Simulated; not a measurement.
# CaO (Fm-3m): Y_Ca, q = 0

One charge state (0) of a substitutional impurity in CaO (Fm-3m), run in a cell of 54 host atoms with 1 Ca taken out and 1 Y put in.

Program: an electronic-structure code. Level of theory: plane-wave PAW DFT, r2SCAN; relaxation and single points of a defect supercell. Results are calculated unless marked as measured.

## (1) Starting point

The cell holds 54 atoms: 26 Ca, 27 O and 1 Y. Cell: a = 10.173 Å, b = 10.173 Å, c = 10.173 Å, α = 60.0°, β = 60.0°, γ = 60.0°. It derives from CaO (space group Fm-3m). Nearest the centre at fractional (0.667, 0.667, 0.333): Y51 at 0.00 Å, O28 at 2.40 Å, O44 at 2.40 Å, O32 at 2.40 Å, O34 at 2.40 Å, O46 at 2.40 Å, O50 at 2.40 Å, Ca21 at 3.39 Å.

Coordinates:

```xyz
54
Lattice="0.0000 7.1931 7.1931 7.1931 0.0000 7.1931 7.1931 7.1931 0.0000" Properties=species:S:1:pos:R:3 pbc="T T T"
Ca    0.0000    0.0000    0.0000
O     2.3977    2.3977    2.3977
Ca    2.3977    2.3977    0.0000
O     4.7954    4.7954    2.3977
Ca    4.7954    4.7954    0.0000
O     7.1931    7.1931    2.3977
Ca    2.3977    0.0000    2.3977
O     4.7954    2.3977    4.7954
Ca    4.7954    2.3977    2.3977
O     7.1931    4.7954    4.7954
Ca    7.1931    4.7954    2.3977
O     9.5908    7.1931    4.7954
Ca    4.7954    0.0000    4.7954
O     7.1931    2.3977    7.1931
Ca    7.1931    2.3977    4.7954
O     9.5908    4.7954    7.1931
Ca    9.5908    4.7954    4.7954
O    11.9885    7.1931    7.1931
Ca    0.0000    2.3977    2.3977
O     2.3977    4.7954    4.7954
Ca    2.3977    4.7954    2.3977
O     4.7954    7.1931    4.7954
Ca    4.7954    7.1931    2.3977
O     7.1931    9.5908    4.7954
Ca    2.3977    2.3977    4.7954
O     4.7954    4.7954    7.1931
Ca    4.7954    4.7954    4.7954
O     7.1931    7.1931    7.1931
Ca    7.1931    7.1931    4.7954
O     9.5908    9.5908    7.1931
Ca    4.7954    2.3977    7.1931
O     7.1931    4.7954    9.5908
Ca    7.1931    4.7954    7.1931
O     9.5908    7.1931    9.5908
Ca    9.5908    7.1931    7.1931
O    11.9885    9.5908    9.5908
Ca    0.0000    4.7954    4.7954
O     2.3977    7.1931    7.1931
Ca    2.3977    7.1931    4.7954
O     4.7954    9.5908    7.1931
Ca    4.7954    9.5908    4.7954
O     7.1931   11.9885    7.1931
Ca    2.3977    4.7954    7.1931
O     4.7954    7.1931    9.5908
Ca    4.7954    7.1931    7.1931
O     7.1931    9.5908    9.5908
Ca    7.1931    9.5908    7.1931
O     9.5908   11.9885    9.5908
Ca    4.7954    4.7954    9.5908
O     7.1931    7.1931   11.9885
Y     7.1931    7.1931    9.5908
O     9.5908    9.5908   11.9885
Ca    9.5908    9.5908    9.5908
O    11.9885   11.9885   11.9885
```

Screening for the image-charge correction: ε∞ = 3.85, ε0 = 16.67, computed on the host (DFPT, PBEsol, on the r2SCAN cell), and a cell off the functional's own equilibrium shifts the ionic part.

The cell's shortest repeat is 10.2 Å.

The run is spin-polarised, with the moment locked to 1 μB.

## (2) Relaxing the atoms, r2SCAN

Each atom starts 0.05 Å or so off its site in a random direction: a symmetric start keeps its symmetry, and would miss off-centre moves and Jahn–Teller distortions. Forces are taken at one point at (¼, ¼, ¼). The electron count is odd, so at least one spin is unpaired; this run locks the moment at 1 μB.

Contents of q0_M1.relax/input.yaml:

```yaml
crystal:
  lattice:
    - [0.0, 2.39769239, 2.39769239]
    - [2.39769239, 0.0, 2.39769239]
    - [2.39769239, 2.39769239, 0.0]
  atoms:
    - { symbol: Ca, position: [0.0, 0.0, 0.0] }
    - { symbol: O, position: [0.5, 0.5, 0.5] }
  supercell: [3, 3, 3]
  defects: [{ substitution: { at: 50, symbol: "Y" } }]
basis:
  ecutwfc: 500
  xc_grid: 2
hamiltonian:
  xc: r2scan
  pseudopotentials: { kind: paw, paw: { folder: soft_1 } }
kpoints:
  mp_grid: { grid: [1, 1, 1], shift: [0.25, 0.25, 0.25] }
magnetization:
  spin_polarized: true
  initial_magnetization: 1
  spin_locking: { lock_magnetization: hard }
scf:
  occupations: { method: fixed }
  max_iter: 100
output:
  forces: true
  charged_corrections: { epsilon: 3.85, static_epsilon: 16.67 }
relax:
  f_tol: 0.02
  max_steps: 80
  random_displacement: { amplitude: 0.05, seed: 7269 }
checkpoint:
  write: "../q0_M1.relax.run"
  compress: false
  write_wavefunctions: true
  write_every: 100000
```

Command:

```console
$ dft run input.yaml --threads 4 --pin off --max-ram 7536MiB --backend cpu --events-out ev --progress --plain --runs-dir out
```

Numbers of over 12 decimals in the logs are rounded to 6 here.

Output:

```text
[... repeated set-up lines and file paths are left out, and long positions are rounded to six places ...]
Warning: This run holds its total moment fixed (magnetization.spin_locking.lock_magnetization: hard) and mixes its density by anderson or broyden (scf.mixing.algorithm, typed or taken by auto). [...]
Engine: dft, aarch64-unknown-linux-gnu
Pseudopotentials: kind: paw
Pseudopotential: Ca, paw, valence charge 10, recommended cutoff 500 eV (meta_gga), soft_1/Ca.paw
Pseudopotential: O, paw, valence charge 6, recommended cutoff 500 eV (meta_gga), soft_1/O.paw
Pseudopotential: Y, paw, valence charge 11, recommended cutoff 500 eV (meta_gga), soft_1/Y.paw
Functional definition: r2SCAN
  parameter k0 = 0.174
  parameter k1 = 0.065
  parameter a1 = 4.9479
  exchange = r2scan_x(k0 = k0, k1 = k1, a1 = a1)
  correlation = r2scan_c
Crystal: 54 atoms, lattice volume = 744.345 Å³
Basis set: ecut = 500 eV, 18883 PW (Γ), exchange–correlation on 150×150×150 points (8 copies of the dense FFT grid, shifted against one another)
Bands: 271, of which v1, the nominal top of the filled ones, is band 217 counted from 1 (216 counted from 0)
Symmetry: 1 space group operations
k-points: 1
Non-local potential: Ca, projectors of the file, l = 0: 3, l = 1: 2, l = 2: 2
Non-local potential: O, projectors of the file, l = 0: 2, l = 1: 2, l = 2: 1
Non-local potential: Y, projectors of the file, l = 0: 3, l = 1: 2, l = 2: 2, l = 3: 1
PAW form: soft (Blöchl's): semilocal exchange-correlation on the pseudo side does not see the compensation charge
PAW frozen core: Ca, regenerated for the run's functional (the file was generated under x = pbe(κ = 0.804, μ = 0.219515), c = pbe(β = 0.066725))
PAW frozen core: O, regenerated for the run's functional (the file was generated under x = pbe(κ = 0.804, μ = 0.219515), c = pbe(β = 0.066725))
PAW frozen core: Y, regenerated for the run's functional (the file was generated under x = pbe(κ = 0.804, μ = 0.219515), c = pbe(β = 0.066725))
PAW one-centre angular grid: Ca, 302 points (default); XC on 160 Gauss nodes
PAW one-centre angular grid: O, 302 points (default); XC on 160 Gauss nodes
PAW one-centre angular grid: Y, 590 points (default); XC on 160 Gauss nodes
Initial density: superposition of atomic densities (chi_scale 0.1, normalization cell, long waves kept (reshape's long-wave potential 0.05 eV rms))
Starting moments: Σ|m| = 1 μB on 54 of 54 sites
Initial wavefunctions: pseudopotential atomic-orbital guess
Functional: x = r2scan, c = r2scan; τ floored in thin density (d = 2e-4 eV/Å³)
SCF iter   1: F=—  HF=-66680.807737 eV  |F-HF|=—  |Δ(HF+E_count)|=         —  Δρ=4.37e-2 (↑4.37e-2 ↓4.30e-2)  dr2=4.93e1  dr2_τ=2.99e-1  dr2_m=9.71e-3  M=1.000 μB ∫|m|=1.015 μB  β_m=1.20  ethr=3.10e-3  ⟨swp⟩=6.0  Hψ=1690  notcnv=0  defer=108
preconditioner: auto → Resta (q_TF=auto, 2.493 Å⁻¹)  ε∞=3.1  [insulator: Δε(μ)=0.011 eV  Ē_g=18.191 eV  n_scr=180 (ndim 8)  ℏωp=26.5 eV  f_vac=0.000  ε∞_Penn≈3.1]
spin=Collinear: Resta preconditioning applied to the charge; magnetization (m = ρ↑ − ρ↓) channel mixes plain (no charge-response kernel on spin).
SCF iter   2: F=—  HF=-66675.681187 eV  |F-HF|=—  |Δ(HF+E_count)|=    5.13e0  Δρ=1.89e-2 (↑1.89e-2 ↓1.88e-2)  dr2=1.12e1  dr2_τ=2.05e-1  dr2_m=2.48e-3  M=1.000 μB ∫|m|=1.043 μB  β_m=1.20  ethr=3.10e-3  ⟨swp⟩=3.5  Hψ=989  notcnv=0  defer=100  κ⁻¹=1.0e0(r=1)
SCF iter   3: F=—  HF=-66675.368718 eV  |F-HF|=—  |Δ(HF+E_count)|=   3.12e-1  Δρ=1.18e-2 (↑1.17e-2 ↓1.18e-2)  dr2=4.57e0  dr2_τ=4.92e-2  dr2_m=2.10e-3  M=1.000 μB ∫|m|=1.072 μB  β_m=1.20  ethr=2.60e-3  ⟨swp⟩=4.5  Hψ=962  notcnv=0  defer=102  κ⁻¹=4.2e-2(r=2)
SCF iter   4: F=—  HF=-66676.590126 eV  |F-HF|=—  |Δ(HF+E_count)|=    1.22e0  Δρ=4.92e-3 (↑4.92e-3 ↓4.87e-3)  dr2=7.04e-1  dr2_τ=9.38e-3  dr2_m=1.93e-3  M=1.000 μB ∫|m|=1.109 μB  β_m=1.20  ethr=1.06e-3  ⟨swp⟩=4.5  Hψ=896  notcnv=0  defer=105  κ⁻¹=7.2e-3(r=3)
SCF iter   5: F=—  HF=-66676.730340 eV  |F-HF|=—  |Δ(HF+E_count)|=   1.40e-1  Δρ=3.08e-3 (↑2.95e-3 ↓3.08e-3)  dr2=2.12e-1  dr2_τ=3.90e-3  dr2_m=7.15e-4  M=1.000 μB ∫|m|=1.105 μB  β_m=1.20  ethr=1.63e-4  ⟨swp⟩=3.0  Hψ=993  notcnv=0  defer=105  κ⁻¹=2.8e-3(r=4)
SCF iter   6: F=—  HF=-66676.789337 eV  |F-HF|=—  |Δ(HF+E_count)|=   5.90e-2  Δρ=1.19e-3 (↑1.19e-3 ↓1.06e-3)  dr2=3.37e-2  dr2_τ=5.15e-4  dr2_m=4.59e-4  M=1.000 μB ∫|m|=1.109 μB  β_m=1.20  ethr=4.89e-5  ⟨swp⟩=5.0  Hψ=894  notcnv=0  defer=105  κ⁻¹=2.4e-4(r=5)
SCF iter   7: F=—  HF=-66676.791186 eV  |F-HF|=—  |Δ(HF+E_count)|=   1.85e-3  Δρ=7.86e-4 (↑7.86e-4 ↓7.77e-4)  dr2=1.34e-2  dr2_τ=2.53e-4  dr2_m=2.98e-5  M=1.000 μB ∫|m|=1.111 μB  β_m=1.20  ethr=7.78e-6  ⟨swp⟩=5.0  Hψ=891  notcnv=0  defer=105  κ⁻¹=1.4e-4(r=6)
SCF iter   8: F=—  HF=-66676.795429 eV  |F-HF|=—  |Δ(HF+E_count)|=   4.24e-3  Δρ=2.44e-4 (↑2.44e-4 ↓2.29e-4)  dr2=1.62e-3  dr2_τ=3.10e-5  dr2_m=5.95e-5  M=1.000 μB ∫|m|=1.109 μB  β_m=1.20  ethr=3.09e-6  ⟨swp⟩=3.5  Hψ=888  notcnv=0  defer=105  κ⁻¹=2.1e-5(r=7)
SCF iter   9: F=—  HF=-66676.797322 eV  |F-HF|=—  |Δ(HF+E_count)|=   1.89e-3  Δρ=1.67e-4 (↑1.52e-4 ↓1.67e-4)  dr2=5.30e-4  dr2_τ=1.20e-5  dr2_m=3.16e-6  M=1.000 μB ∫|m|=1.108 μB  β_m=1.20  ethr=3.74e-7  ⟨swp⟩=3.0  Hψ=982  notcnv=0  defer=105  κ⁻¹=6.5e-6(r=8)
SCF iter  10: F=—  HF=-66676.797526 eV  |F-HF|=—  |Δ(HF+E_count)|=   2.04e-4  Δρ=7.44e-5 (↑7.44e-5 ↓6.84e-5)  dr2=9.73e-5  dr2_τ=2.78e-6  dr2_m=3.42e-6  M=1.000 μB ∫|m|=1.107 μB  β_m=1.20  ethr=1.22e-7  ⟨swp⟩=2.5  Hψ=845  notcnv=0  defer=105  κ⁻¹=1.1e-5(r=8)
SCF iter  11: F=—  HF=-66676.797561 eV  |F-HF|=—  |Δ(HF+E_count)|=   3.45e-5  Δρ=4.16e-5 (↑4.16e-5 ↓3.64e-5)  dr2=3.52e-5  dr2_τ=4.41e-7  dr2_m=3.37e-7  M=1.000 μB ∫|m|=1.107 μB  β_m=1.20  ethr=2.25e-8  ⟨swp⟩=2.5  Hψ=875  notcnv=0  defer=105  κ⁻¹=2.9e-6(r=8)
SCF iter  12: F=—  HF=-66676.797564 eV  |F-HF|=—  |Δ(HF+E_count)|=   2.76e-6  Δρ=2.65e-5 (↑2.65e-5 ↓2.44e-5)  dr2=1.66e-5  dr2_τ=1.77e-7  dr2_m=1.35e-7  M=1.000 μB ∫|m|=1.107 μB  β_m=1.20  ethr=8.12e-9  ⟨swp⟩=2.5  Hψ=898  notcnv=0  defer=105  κ⁻¹=1.0e-5(r=8)
SCF iter  13: F=—  HF=-66676.797566 eV  |F-HF|=—  |Δ(HF+E_count)|=   2.65e-6  Δρ=9.21e-6 (↑9.21e-6 ↓7.96e-6)  dr2=1.34e-6  dr2_τ=3.19e-8  dr2_m=1.62e-7  M=1.000 μB ∫|m|=1.107 μB  β_m=1.20  ethr=2.31e-9  ⟨swp⟩=4.5  Hψ=1419  notcnv=0  κ⁻¹=3.9e-6(r=8)
SCF iter  14: F=—  HF=-66676.797566 eV  |F-HF|=—  |Δ(HF+E_count)|=   2.95e-7  Δρ=7.88e-6 (↑7.88e-6 ↓4.57e-6)  dr2=7.53e-7  dr2_τ=1.47e-8  dr2_m=8.07e-8  M=1.000 μB ∫|m|=1.107 μB  β_m=1.20  ethr=3.10e-10  ⟨swp⟩=4.0  Hψ=1232  notcnv=0  κ⁻¹=1.4e-5(r=8)
[...]
SCF iter   1: F=—  HF=-66677.598090 eV  |F-HF|=—  |Δ(HF+E_count)|=         —  Δρ=1.97e-4 (↑1.97e-4 ↓1.28e-4)  dr2=8.24e-4  dr2_τ=1.20e-3  dr2_m=3.86e-5  M=1.000 μB ∫|m|=1.124 μB  β_m=1.20  ethr=1.81e-6  ⟨swp⟩=5.0  Hψ=971  notcnv=0  defer=105
SCF iter   2: F=—  HF=-66677.599012 eV  |F-HF|=—  |Δ(HF+E_count)|=   9.22e-4  Δρ=1.59e-4 (↑1.59e-4 ↓9.51e-5)  dr2=6.79e-4  dr2_τ=4.57e-6  dr2_m=1.19e-5  M=1.000 μB ∫|m|=1.124 μB  β_m=1.20  ethr=1.90e-7  ⟨swp⟩=2.0  Hψ=1016  notcnv=0  defer=105  κ⁻¹=1.0e0(r=1)
SCF iter   3: F=—  HF=-66677.599014 eV  |F-HF|=—  |Δ(HF+E_count)|=   2.09e-6  Δρ=1.26e-4 (↑1.26e-4 ↓9.17e-5)  dr2=5.11e-4  dr2_τ=2.09e-6  dr2_m=2.62e-6  M=1.000 μB ∫|m|=1.124 μB  β_m=1.20  ethr=1.57e-7  ⟨swp⟩=2.0  Hψ=808  notcnv=0  defer=94  κ⁻¹=2.4e-2(r=2)
SCF iter   4: F=—  HF=-66677.598935 eV  |F-HF|=—  |Δ(HF+E_count)|=   7.88e-5  Δρ=7.15e-5 (↑3.94e-5 ↓7.15e-5)  dr2=1.05e-4  dr2_τ=1.05e-6  dr2_m=2.61e-6  M=1.000 μB ∫|m|=1.124 μB  β_m=1.20  ethr=1.18e-7  ⟨swp⟩=2.0  Hψ=881  notcnv=0  defer=94  κ⁻¹=7.1e-3(r=3)
SCF iter   5: F=—  HF=-66677.598976 eV  |F-HF|=—  |Δ(HF+E_count)|=   4.14e-5  Δρ=1.70e-5 (↑1.70e-5 ↓1.68e-5)  dr2=7.76e-6  dr2_τ=1.37e-7  dr2_m=1.36e-7  M=1.000 μB ∫|m|=1.124 μB  β_m=1.20  ethr=2.42e-8  ⟨swp⟩=2.0  Hψ=872  notcnv=0  defer=94  κ⁻¹=6.2e-4(r=4)
SCF iter   6: F=—  HF=-66677.600462 eV  |F-HF|=—  |Δ(HF+E_count)|=   1.49e-3  Δρ=9.98e-6 (↑9.86e-6 ↓9.98e-6)  dr2=2.69e-6  dr2_τ=3.73e-8  dr2_m=2.64e-8  M=1.000 μB ∫|m|=1.124 μB  β_m=1.20  ethr=1.79e-9  ⟨swp⟩=2.0  Hψ=881  notcnv=0  defer=94  κ⁻¹=3.0e-4(r=5)
SCF iter   7: F=—  HF=-66677.600463 eV  |F-HF|=—  |Δ(HF+E_count)|=   5.19e-7  Δρ=4.69e-6 (↑4.69e-6 ↓3.93e-6)  dr2=4.46e-7  dr2_τ=7.30e-9  dr2_m=3.46e-8  M=1.000 μB ∫|m|=1.124 μB  β_m=1.20  ethr=6.22e-10  ⟨swp⟩=2.0  Hψ=821  notcnv=0  defer=94  κ⁻¹=2.1e-4(r=6)
SCF iter   8: F=—  HF=-66677.600463 eV  |F-HF|=—  |Δ(HF+E_count)|=   2.65e-7  Δρ=2.25e-6 (↑2.25e-6 ↓2.04e-6)  dr2=1.10e-7  dr2_τ=2.09e-9  dr2_m=5.77e-9  M=1.000 μB ∫|m|=1.124 μB  β_m=1.20  ethr=1.03e-10  ⟨swp⟩=2.0  Hψ=881  notcnv=0  defer=94  κ⁻¹=3.2e-5(r=7)
SCF iter   9: F=—  HF=-66677.600463 eV  |F-HF|=—  |Δ(HF+E_count)|=   4.99e-8  Δρ=1.31e-6 (↑1.31e-6 ↓1.03e-6)  dr2=2.46e-8  dr2_τ=7.04e-10  dr2_m=1.79e-9  M=1.000 μB ∫|m|=1.124 μB  β_m=1.20  ethr=2.31e-11  ⟨swp⟩=3.5  Hψ=1417  notcnv=0  κ⁻¹=9.9e-6(r=8)
SCF iter  10: F=-66677.600463 eV  HF=-66677.600463 eV  |F-HF|=4.51e-10  |Δ(HF+E_count)|=   1.01e-8  Δρ=6.16e-7 (↑6.16e-7 ↓5.95e-7)  dr2=6.32e-9  dr2_τ=1.83e-10  dr2_m=1.83e-10  M=1.000 μB ∫|m|=1.124 μB  ethr=5.69e-12  ⟨swp⟩=3.0  Hψ=1406  notcnv=0
SCF 8 converged in 10 iterations: F = -66677.600463 eV  dr2 = 6.32e-9
relax step   8: F+E_penalty+E_count = -66677.60046286 eV  Δ(F+E_penalty+E_count) = -1.592e-4 eV  max|allowed force component| = 9.231e-3 eV/Å  Δτ_max = 0.0032 Å  (10 SCF iters, accepted)
NSCF: frozen V_eff on 1 k-points
the band table was solved once a step of the walk had ended and its energy, with any forces and stress, was formed, with the checks that follow a solve (2466 applications of the Hamiltonian). They found nothing against the state; [...]
iter 1 solved again at ethr=1.48e-12 eV; its pass at ethr=3.10e-3 eV (dr2=6.40e-9 eV) is discarded
SCF iter   1: F=—  HF=-66677.600463 eV  |F-HF|=—  |Δ(HF+E_count)|=         —  Δρ=6.16e-7 (↑6.16e-7 ↓5.95e-7)  dr2=6.31e-9  dr2_τ=1.83e-10  dr2_m=1.83e-10  M=1.000 μB ∫|m|=1.124 μB  β_m=1.20  ethr=1.48e-12  ⟨swp⟩=2.0  Hψ=1896  notcnv=0
SCF iter   2: F=-66677.600463 eV  HF=-66677.600463 eV  |F-HF|=5.38e-10  |Δ(HF+E_count)|=  7.13e-10  Δρ=4.87e-7 (↑4.87e-7 ↓4.24e-7)  dr2=4.69e-9  dr2_τ=9.04e-11  dr2_m=4.97e-11  M=1.000 μB ∫|m|=1.124 μB  ethr=1.46e-12  ⟨swp⟩=2.0  Hψ=981  notcnv=0
SCF 9 converged in 2 iterations: F = -66677.600463 eV  dr2 = 4.69e-9
NSCF: frozen V_eff on 1 k-points
the band table was solved once a step of the walk had ended and its energy, with any forces and stress, was formed, with the checks that follow a solve (1754 applications of the Hamiltonian). They found nothing against the state; [...]
SCF converged after 2 iterations
Stability not checked: this state was not tested for a lower state beside it, because the mixer in use, unlike msr1, does not test its closes by its own steps (another_mixer; see scf.mixing.algorithm and scf.lower_state_search)
Magnetization: 1.0000 μB (217.0000 up, 216.0000 down)
Absolute magnetization: 1.1261 μB (∫|ρ↑−ρ↓|, with the PAW one-centre terms)
Spin contamination: 0.0005 ħ² per cell (⟨S²⟩ above its minimum at these occupations)
Per-site moments (μB) at R_I (Å): [(0.014599, 0.986942), (-0.000465576, 0.983671), (0.010000, 0.988685), [... 51 left out ...]
Free energy (F): -66677.600463 eV
Harris-Foulkes:  -66677.600463 eV  (|F-HF|=5.38e-10)
Internal energy: -66677.600463 eV  (E = F + TS)
E sigma→0 (E₀):  -66677.600463 eV
Fermi energy:    12.074642 (↑ 12.074642, ↓ 7.453864) eV
--- Per-component energies (eV) ---
  E_band       = -2987.280693
  E_kinetic    = 11589.991980
  E_local      = -23806.220543  (includes V_loc(G=0)·N_el)
  E_nonlocal   = 3750.731371
  E_hartree    = 7903.861145
  E_xc         = -5453.261278
  E_vxc        = -7748.555140  (∫ρ·V_xc dr)
  E_paw        = -29926.729773  (= ΣΔE_a)
  E_vpaw       = -3055.307622  (= ΣTr[D̂ρ^β])
  E_aug_tail   = 0.007184  (compensation charges beyond the density's cutoff)
  E_vtau       = 474.349804  (kinetic-family band-sum trace: ∫τ·v_τ [+ j·A + Jᵃ·Aᵃ] dr)
  E_ewald      = -30729.226882
  E_core_change = -6.753667  (= ΣΔE_core)
  E_smearing   = -0.000000  (= −TS)
  E_closure    = 0.000000  (closes the sum)
  Σ components = -66677.600463   (vs F -66677.600463, Δ=0.00e0)
--- Forces (eV/Å), atoms counted from 1 ---
  atom   1  Ca    -0.00195381    -0.00089571    -0.00226379
  atom   2  O      0.00401055     0.00085533    -0.00353040
  [... 25 atoms left out ...]
  atom  28  O      0.00427647     0.00714461    -0.00765712
  [... 3 atoms left out ...]
  atom  32  O     -0.00106164    -0.00306376     0.00603891
  atom  33  Ca     0.00203979     0.00385605     0.00551107
  atom  34  O     -0.00417789     0.00107949    -0.00559098
  atom  35  Ca     0.00242537    -0.00810032    -0.00471543
  [... 8 atoms left out ...]
  atom  44  O      0.00490641    -0.00218201     0.00104394
  atom  45  Ca     0.00377849    -0.00315430     0.00073785
  atom  46  O      0.00062652     0.00153418    -0.00449861
  [... 3 atoms left out ...]
  atom  50  O     -0.00094432    -0.00518315     0.00600642
  atom  51  Y     -0.00428839    -0.00015801    -0.00182656
  [... 3 atoms left out ...]
  max |Σ_I F_I| component: 3.07e-2 eV/Å
--- Band table (eV) ---
  k-point 0 ↑: bands = ["-33.3198", "-31.4401", "-31.4147", "-31.3902", [... 263 left out ...] "15.9439", "15.9663", "16.0151", "16.0178"]
  k-point 0 ↓: bands = ["-33.2635", "-31.4194", "-31.3940", "-31.3696", [... 263 left out ...] "15.9928", "15.9948", "16.0490", "16.0546"]
--- Relaxed structure (8 steps of the walk, 6 accepted, 0 SCFs on fresh bases) ---
  F+E_penalty+E_count = -66677.60046286 eV   max|allowed force component| = 9.231e-3 eV/Å
  atoms:
    - { symbol: Ca, position: [-6.417178736000572e-6, 0.000377, 0.000471] }
    - { symbol: O, position: [0.166535, 0.166874, 0.166125] }
    [... 25 atoms left out ...]
    - { symbol: O, position: [0.505192, 0.505660, 0.493542] }
    [... 3 atoms left out ...]
    - { symbol: O, position: [0.503716, 0.828209, 0.172968] }
    - { symbol: Ca, position: [0.330572, 0.666635, 0.333742] }
    - { symbol: O, position: [0.504595, 0.829355, 0.494447] }
    - { symbol: Ca, position: [0.331863, 0.666031, 0.669182] }
    [... 8 atoms left out ...]
    - { symbol: O, position: [0.828050, 0.504036, 0.172779] }
    - { symbol: Ca, position: [0.666372, 0.330954, 0.333756] }
    - { symbol: O, position: [0.828854, 0.505120, 0.494346] }
    [... 3 atoms left out ...]
    - { symbol: O, position: [0.827431, 0.827713, 0.173651] }
    - { symbol: Y, position: [0.666297, 0.666705, 0.333628] }
    [... 3 atoms left out ...]
```

Run time: 6.4 min. Hardware: 4 threads of Arm Neoverse V1, shared host; peak memory 3.2 GiB.

The steps of the relaxation:

```
step  energy less that of the first step (eV)  largest force component (eV/Å)
   1                                   0.0000                          1.0717
   2                                   0.1604                          1.3475
   3                                  -0.7550                          0.1977
   4                                  -0.7999                          0.0564
   5                                  -0.7971                          0.1037
   6                                  -0.8026                          0.0104
   7                                  -0.8027                          0.0094
   8                                  -0.8029                          0.0092
```

Relaxation steps 2, 5 were tried and not accepted.

The atoms that moved most (Å, from the sites as typed, ahead of the random displacement, the mean shift of all atoms taken out):

```
atom      dx      dy      dz  length
 O28  -0.008  -0.009   0.081   0.082
 O50   0.008   0.008  -0.080   0.081
 O32   0.006   0.073  -0.007   0.073
 O46  -0.006  -0.072   0.007   0.073
 O34  -0.071  -0.006   0.007   0.071
 O44   0.071   0.007  -0.006   0.071
 Ca9  -0.017   0.018  -0.001   0.025
Ca21   0.017  -0.017   0.000   0.024
```

The largest force component ends at 0.0092 eV/Å, within the tolerance of 0.02 eV/Å. The energy fell by 0.80 eV, counted from the randomly displaced start.

Neighbours of Y51 at the end:

```
atom  distance (Å)
 O50         2.317
 O28         2.317
 O32         2.325
 O46         2.325
 O34         2.327
 O44         2.327
Ca35         3.408
Ca13         3.408
Ca37         3.408
Ca47         3.408
Ca53         3.410
Ca49         3.410
Ca39         3.414
Ca45         3.414
Ca15         3.415
Ca33         3.415
```

[end of part 1 of 2]

[Logs are printed without paths, hosts, clocks, repeated set-up lines and the standing remarks that a program may print on its own settings, such as how far it seeks lower states.]

[Hosts, paths, dates, database ids (printed as entryN), source tags and the programs' standing remarks are cut or masked in the printed files.]

[A defect's name tells the site on which it was built; relaxed atoms can leave that site.]

[For some hosts the program warned that the k-mesh of the response run may be too coarse for force constants and the static dielectric constant; such warnings are not shown here.]
